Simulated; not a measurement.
# Cs2GeF6 (Fm-3m): relaxation for a chemical potential

A reference phase for chemical potentials: Cs2GeF6 (Fm-3m).

Method: plane-wave PAW DFT, PBEsol; relaxation of a reference phase for chemical potentials; PAW set soft_1.

## 1. The starting structure

It takes space group Fm-3m (No. 225, cubic). Conventional cell: a = 8.926 Å, b = 8.926 Å, c = 8.926 Å, α = 90.00°, β = 90.00°, γ = 90.00°. Nearest to Cs lie 12 F at 3.18 Å. Nearest to Ge lie 6 F at 1.81 Å. Nearest to F lie 1 Ge at 1.81 Å and 4 Cs at 3.18 Å. Farther neighbours and most contacts between anions are not listed.

## 2. Reference phase

Cell and atoms are relaxed together, until forces and stress fall under their thresholds.

The input, pbesol/input.yaml:

```yaml
crystal:
  lattice:
    - [0.0, 4.4629912, 4.4629912]
    - [4.4629912, 0.0, 4.4629912]
    - [4.4629912, 4.4629912, 0.0]
  atoms:
    - { symbol: Cs, position: [0.75, 0.75, 0.75] }
    - { symbol: Cs, position: [0.25, 0.25, 0.25] }
    - { symbol: Ge, position: [0.0, 0.0, 0.0] }
    - { symbol: F, position: [0.79677642, 0.79677642, 0.20322358] }
    - { symbol: F, position: [0.79677642, 0.20322358, 0.79677642] }
    - { symbol: F, position: [0.20322358, 0.79677642, 0.20322358] }
    - { symbol: F, position: [0.20322358, 0.20322358, 0.79677642] }
    - { symbol: F, position: [0.20322358, 0.79677642, 0.79677642] }
    - { symbol: F, position: [0.79677642, 0.20322358, 0.20322358] }
basis:
  ecutwfc: 420
  xc_grid: 2
hamiltonian:
  xc: pbesol
  pseudopotentials: { kind: paw, paw: { folder: soft_1 }, xc_functional: pbe }
kpoints:
  mp_grid: { grid: [5, 5, 5] }
scf:
  occupations: { method: fermi_dirac, width: 0.01 }
  max_iter: 150
output:
  forces: true
  stress: true
relax:
  f_tol: 0.01
  max_steps: 60
  cell: {}
checkpoint:
  write: "../pbesol.run"
  compress: false
  write_wavefunctions: false
  write_every: 100000
```

Started as:

```console
dft run input.yaml --threads 4 --pin off --max-ram 7536MiB --backend cpu --events-out ev --progress --plain --runs-dir out
```

Numbers of over 12 decimals in the logs are rounded to 6 here.

Log:

```text
[... repeated set-up lines and file paths are left out, and long positions are rounded to six places ...]
Engine: dft, aarch64-unknown-linux-gnu
Pseudopotentials: kind: paw
Pseudopotential: Cs, paw, valence charge 9, recommended cutoff 420 eV (normal), soft_1/Cs.paw
Pseudopotential: Ge, paw, valence charge 14, recommended cutoff 420 eV (normal), soft_1/Ge.paw
Pseudopotential: F, paw, valence charge 7, recommended cutoff 420 eV (normal), soft_1/F.paw
Functional definition: PBEsol
  exchange = pbesol_x
  correlation = pbesol_c
Crystal: 9 atoms, lattice volume = 177.790 Å³
Basis set: ecut = 420 eV, 3479 PW (Γ), exchange–correlation on 90×90×90 points (8 copies of the dense FFT grid, shifted against one another)
Bands: 46, of which v1, the nominal top of the filled ones, is band 37 counted from 1 (36 counted from 0)
Symmetry: 48 space group operations
Space group: Fm-3m (ITA 225), of the structure as read, at distance tolerance 5.6e-5 Å
k-points: 10 of 125
Non-local potential: Cs, projectors of the file, l = 0: 3, l = 1: 2, l = 2: 2, l = 3: 2
Non-local potential: Ge, projectors of the file, l = 0: 2, l = 1: 2, l = 2: 3, l = 3: 1
Non-local potential: F, projectors of the file, l = 0: 2, l = 1: 2, l = 2: 1
PAW form: soft (Blöchl's): semilocal exchange-correlation on the pseudo side does not see the compensation charge
PAW frozen core: Cs, regenerated for the run's functional, and the local potential with it (the file was generated under x = pbe(κ = 0.804, μ = 0.219515), c = pbe(β = 0.066725))
PAW frozen core: Ge, regenerated for the run's functional, and the local potential with it (the file was generated under x = pbe(κ = 0.804, μ = 0.219515), c = pbe(β = 0.066725))
PAW frozen core: F, regenerated for the run's functional, and the local potential with it (the file was generated under x = pbe(κ = 0.804, μ = 0.219515), c = pbe(β = 0.066725))
PAW one-centre angular grid: Cs, 194 points (default); XC on 64 Gauss nodes
PAW one-centre angular grid: Ge, 590 points (default); XC on 64 Gauss nodes
PAW one-centre angular grid: F, 110 points (default); XC on 64 Gauss nodes
Initial density: superposition of atomic densities (chi_scale 0.1, normalization cell, long waves kept (reshape's long-wave potential 0.00 eV rms))
Initial wavefunctions: pseudopotential atomic-orbital guess
Functional: x = pbesol(κ = 0.804, μ = 0.123457), c = pbesol(β = 0.046)
SCF iter   1: F=—  HF=-20243.014104 eV  |F-HF|=—  |Δ(HF+E_count)|=         —  Δρ=1.13e-1  dr2=1.80e1  ethr=3.10e-3  ⟨swp⟩=8.1  Hψ=2197  notcnv=0
preconditioner: auto → Resta (q_TF=auto, 2.357 Å⁻¹)  ε∞=3.3  [insulator: Δε(μ)=4.345 eV  Ē_g=14.672 eV  σ=0.010 eV  W_gap=1.00  n_scr=50 (ndim 8)  ℏωp=22.3 eV  f_vac=0.102  D(μ)=0.00/eV (n_scr^D=0)  ε∞_Penn≈3.3]
SCF iter   2: F=—  HF=-20237.581604 eV  |F-HF|=—  |Δ(HF+E_count)|=    5.43e0  Δρ=4.11e-2  dr2=2.43e0  ethr=3.10e-3  ⟨swp⟩=4.3  Hψ=1111  notcnv=0  defer=35
SCF iter   3: F=—  HF=-20236.822804 eV  |F-HF|=—  |Δ(HF+E_count)|=   7.59e-1  Δρ=1.77e-2  dr2=7.65e-1  ethr=3.10e-3  ⟨swp⟩=3.2  Hψ=841  notcnv=0  defer=35
SCF iter   4: F=—  HF=-20236.492779 eV  |F-HF|=—  |Δ(HF+E_count)|=   3.30e-1  Δρ=3.97e-3  dr2=4.02e-2  ethr=1.03e-3  ⟨swp⟩=3.5  Hψ=1126  notcnv=0  defer=35
SCF iter   5: F=—  HF=-20236.499364 eV  |F-HF|=—  |Δ(HF+E_count)|=   6.58e-3  Δρ=1.37e-3  dr2=4.59e-3  ethr=5.43e-5  ⟨swp⟩=4.0  Hψ=1031  notcnv=0  defer=31
SCF iter   6: F=—  HF=-20236.497708 eV  |F-HF|=—  |Δ(HF+E_count)|=   1.66e-3  Δρ=5.59e-4  dr2=9.16e-4  ethr=6.20e-6  ⟨swp⟩=3.0  Hψ=902  notcnv=0  defer=31
SCF iter   7: F=—  HF=-20236.498936 eV  |F-HF|=—  |Δ(HF+E_count)|=   1.23e-3  Δρ=1.73e-4  dr2=9.30e-5  ethr=1.24e-6  ⟨swp⟩=3.4  Hψ=766  notcnv=0  defer=31
SCF iter   8: F=—  HF=-20236.499267 eV  |F-HF|=—  |Δ(HF+E_count)|=   3.30e-4  Δρ=4.00e-5  dr2=2.81e-6  ethr=1.26e-7  ⟨swp⟩=2.9  Hψ=735  notcnv=0  defer=31
SCF iter   9: F=—  HF=-20236.499274 eV  |F-HF|=—  |Δ(HF+E_count)|=   6.99e-6  Δρ=9.00e-6  dr2=1.29e-7  ethr=3.80e-9  ⟨swp⟩=2.0  Hψ=720  notcnv=0  defer=31
SCF iter  10: F=-20236.499274 eV  HF=-20236.499274 eV  |F-HF|=2.37e-9  |Δ(HF+E_count)|=   1.55e-7  Δρ=1.16e-6  dr2=2.22e-9  ethr=1.35e-10  ⟨swp⟩=4.0  Hψ=1473  notcnv=0
SCF 1 converged in 10 iterations: F = -20236.499274 eV  dr2 = 2.22e-9
  greatest PAW one-centre occupation: 1.000 electrons in one spin orbital (limit 2), on the Ge atom at site 2 (counted from 0), in its partial waves of l = 2
relax step   1: F+E_penalty+E_count = -20236.49927368 eV  Δ(F+E_penalty+E_count) = +0.000e0 eV  max|allowed force component| = 1.080e-1 eV/Å  Δτ_max = 0.0000 Å  P = +0.508 GPa  Ω = 177.790 Å³  (10 SCF iters, dr2 threshold 1.00e-7 eV, accepted)
[... the SCF cycles and remarks between the steps are left out from here to the last step ...]
relax step   2: F+E_penalty+E_count = -20236.49821992 eV  Δ(F+E_penalty+E_count) = +1.054e-3 eV  max|allowed force component| = 5.703e-2 eV/Å  Δτ_max = 0.0032 Å  P = +0.155 GPa  Ω = 179.458 Å³  energy of the carried Pulay correction = -2.931e-3 eV  (5 SCF iters, dr2 threshold 7.29e-7 eV, accepted)
relax step   3: F+E_penalty+E_count = -20236.49898617 eV  Δ(F+E_penalty+E_count) = -7.663e-4 eV  max|allowed force component| = 1.003e-3 eV/Å  Δτ_max = 0.0031 Å  P = -0.001 GPa  Ω = 179.268 Å³  energy of the carried Pulay correction = -2.598e-3 eV  (5 SCF iters, dr2 threshold 2.03e-7 eV, accepted)
Initial wavefunctions: pseudopotential atomic-orbital guess (no wavefunctions were taken with the density)
iter 1 solved again at ethr=1.04e-7 eV; its pass at ethr=3.10e-3 eV (dr2=7.68e-5 eV) is discarded
SCF iter   1: F=—  HF=-20236.501352 eV  |F-HF|=—  |Δ(HF+E_count)|=         —  Δρ=7.63e-5  dr2=1.00e-6  ethr=1.04e-7  ⟨swp⟩=3.7  Hψ=3350  notcnv=0
SCF iter   2: F=—  HF=-20236.501618 eV  |F-HF|=—  |Δ(HF+E_count)|=   2.67e-4  Δρ=3.50e-5  dr2=2.74e-7  ethr=1.35e-9  ⟨swp⟩=2.4  Hψ=816  notcnv=0
SCF iter   3: F=—  HF=-20236.501680 eV  |F-HF|=—  |Δ(HF+E_count)|=   6.15e-5  Δρ=1.26e-5  dr2=3.55e-8  ethr=3.70e-10  ⟨swp⟩=2.5  Hψ=768  notcnv=0
SCF iter   4: F=—  HF=-20236.501687 eV  |F-HF|=—  |Δ(HF+E_count)|=   6.74e-6  Δρ=7.55e-7  dr2=2.03e-9  ethr=4.80e-11  ⟨swp⟩=2.0  Hψ=810  notcnv=0
SCF iter   5: F=—  HF=-20236.501687 eV  |F-HF|=—  |Δ(HF+E_count)|=   6.21e-9  Δρ=3.63e-7  dr2=5.81e-10  ethr=2.74e-12  ⟨swp⟩=2.0  Hψ=693  notcnv=0
SCF iter   6: F=-20236.501687 eV  HF=-20236.501687 eV  |F-HF|=3.27e-11  |Δ(HF+E_count)|=   1.47e-9  Δρ=1.10e-7  dr2=3.55e-11  ethr=1.00e-12  ⟨swp⟩=3.0  Hψ=1724  notcnv=0
SCF 4 converged in 6 iterations: F = -20236.501687 eV  dr2 = 3.55e-11
relax step   4: F+E_penalty+E_count = -20236.50168678 eV  Δ(F+E_penalty+E_count) = -2.701e-3 eV  max|allowed force component| = 1.066e-3 eV/Å  Δτ_max = 0.0000 Å  P = +0.027 GPa  Ω = 179.268 Å³  stress off target by 2.75e-2 GPa  SCF on the basis re-selected at this cell (its energy is not comparable with the rows above)  (6 SCF iters)
basis re-selected at this cell: Δ(F+E_penalty+E_count) = -2.701e-3 eV, ΔP = +0.028 GPa vs the last step (what re-selecting the basis moved, of the pressure what is left beyond the Pulay correction that the steps carried, after the strain that the cell walked [...]
SCF converged after 6 iterations
Free energy (F): -20236.501687 eV
Harris-Foulkes:  -20236.501687 eV  (|F-HF|=3.27e-11)
Internal energy: -20236.501687 eV  (E = F + TS)
E sigma→0 (E₀):  -20236.501687 eV
Fermi energy:    3.945310 eV
--- Per-component energies (eV) ---
  E_band       = -564.371823
  E_kinetic    = 1567.113311
  E_local      = -8826.057370  (includes V_loc(G=0)·N_el)
  E_nonlocal   = 801.873164
  E_hartree    = 3791.753568
  E_xc         = -881.888259
  E_vxc        = -927.321515  (∫ρ·V_xc dr)
  E_paw        = -13126.735173  (= ΣΔE_a)
  E_vpaw       = -763.490660  (= ΣTr[D̂ρ^β])
  E_aug_tail   = 0.004188  (compensation charges beyond the density's cutoff)
  E_ewald      = -3564.026038
  E_core_change = 1.460922  (= ΣΔE_core)
  E_smearing   = -0.000000  (= −TS)
  E_closure    = 0.000000  (closes the sum)
  Σ components = -20236.501687   (vs F -20236.501687, Δ=0.00e0)
--- Forces (eV/Å), atoms counted from 1 ---
  atom   1  Cs     0.00000000    -0.00000000    -0.00000000
  atom   2  Cs    -0.00000000     0.00000000     0.00000000
  atom   3  Ge    -0.00000000     0.00000000     0.00000000
  atom   4  F     -0.00000000     0.00000000     0.00106578
  atom   5  F     -0.00000000     0.00106578    -0.00000000
  atom   6  F      0.00000000    -0.00106578     0.00000000
  atom   7  F      0.00000000    -0.00000000    -0.00106578
  atom   8  F      0.00106578    -0.00000000    -0.00000000
  atom   9  F     -0.00106578     0.00000000     0.00000000
  max |Σ_I F_I| component: 3.04e-18 eV/Å
--- Stress (GPa, compression-positive) ---
        0.027452      -0.000000      -0.000000
       -0.000000       0.027452      -0.000000
       -0.000000      -0.000000       0.027452
  P = ⅓ Tr σ = 0.0275 GPa (0.275 kbar)
--- Relaxed structure (3 steps of the walk, 3 accepted, 1 SCFs on fresh bases) ---
  F+E_penalty+E_count = -20236.50168678 eV   max|allowed force component| = 1.066e-3 eV/Å   (the final SCF, on the basis selected at the relaxed cell)
  cell:  # Å, volume = 179.2681 Å³
    - [0, 4.475323, 4.475323]
    - [4.475323, 0, 4.475323]
    - [4.475323, 4.475323, 0]
  atoms:
    - { symbol: Cs, position: [0.750000, 0.750000, 0.750000] }
    - { symbol: Cs, position: [0.250000, 0.250000, 0.250000] }
    - { symbol: Ge, position: [0, 0, 0] }
    - { symbol: F, position: [0.796781, 0.796781, 0.203219] }
    - { symbol: F, position: [0.796781, 0.203219, 0.796781] }
    - { symbol: F, position: [0.203219, 0.796781, 0.203219] }
    - { symbol: F, position: [0.203219, 0.203219, 0.796781] }
    - { symbol: F, position: [0.203219, 0.796781, 0.796781] }
    - { symbol: F, position: [0.796781, 0.203219, 0.203219] }
```

Run time: 5.3 s. Hardware: 4 threads of Arm Neoverse V1, shared host; peak memory 0.6 GiB.

The steps of the relaxation:

| step | energy less that of the first step (eV) | largest force component (eV/Å) | pressure (GPa) | volume (Å³) |
| --- | --- | --- | --- | --- |
| 1 | 0.0000 | 0.1080 | 0.51 | 177.79 |
| 2 | 0.0011 | 0.0570 | 0.15 | 179.46 |
| 3 | 0.0003 | 0.0010 | 0.00 | 179.27 |
| 4* | -0.0024 | 0.0011 | 0.03 | 179.27 |

Relaxation steps marked * repeat the geometry before them on a plane-wave basis chosen anew for their cell, so energy and pressure can jump there.

Forces are held to the 48 operations that the run works with; a distortion that breaks them can't arise in this run.

| conventional cell, symmetrised | before | after | change |
| --- | --- | --- | --- |
| a (Å) | 8.926 | 8.951 | +0.3 % |
| b (Å) | 8.926 | 8.951 | +0.3 % |
| c (Å) | 8.926 | 8.951 | +0.3 % |
| volume (Å³/atom) | 19.75 | 19.92 | +0.8 % |

Final coordinates:

```xyz
9
Lattice="0.0000 4.4753 4.4753 4.4753 0.0000 4.4753 4.4753 4.4753 0.0000" Properties=species:S:1:pos:R:3 pbc="T T T"
Cs    6.7130    6.7130    6.7130
Cs    2.2377    2.2377    2.2377
Ge    0.0000    0.0000    0.0000
F     4.4753    4.4753    7.1317
F     4.4753    7.1317    4.4753
F     4.4753    1.8189    4.4753
F     4.4753    4.4753    1.8189
F     7.1317    4.4753    4.4753
F     1.8189    4.4753    4.4753
```

Numbers from this step:

```
energy per atom on the program's zero : -2248.5002 eV
```

The relaxation ends with a largest force component of 0.0011 eV/Å and a pressure of 0.03 GPa.

## 3. Summary of results

* formation energy from Cs (bcc), Ge (diamond) and F (F2 molecule): -2.805 eV/atom
* volume per atom, start and end: 19.75 and 19.92 Å³
* cell vectors at the end, lengths: 6.329, 6.329, 6.329 Å

What this shows: The cell grew by 0.8 % in volume. The energy per atom is on the program's own zero and has a meaning only in differences between runs alike.

[Logs are printed without paths, hosts, clocks, repeated set-up lines and the standing remarks that a program may print on its own settings, such as how far it seeks lower states.]

[Elemental Th, Pa, Ac and Ra were run at their measured lattice, without relaxation.]

[Hosts, paths, dates, database ids (printed as entryN), source tags and the programs' standing remarks are cut or masked in the printed files.]
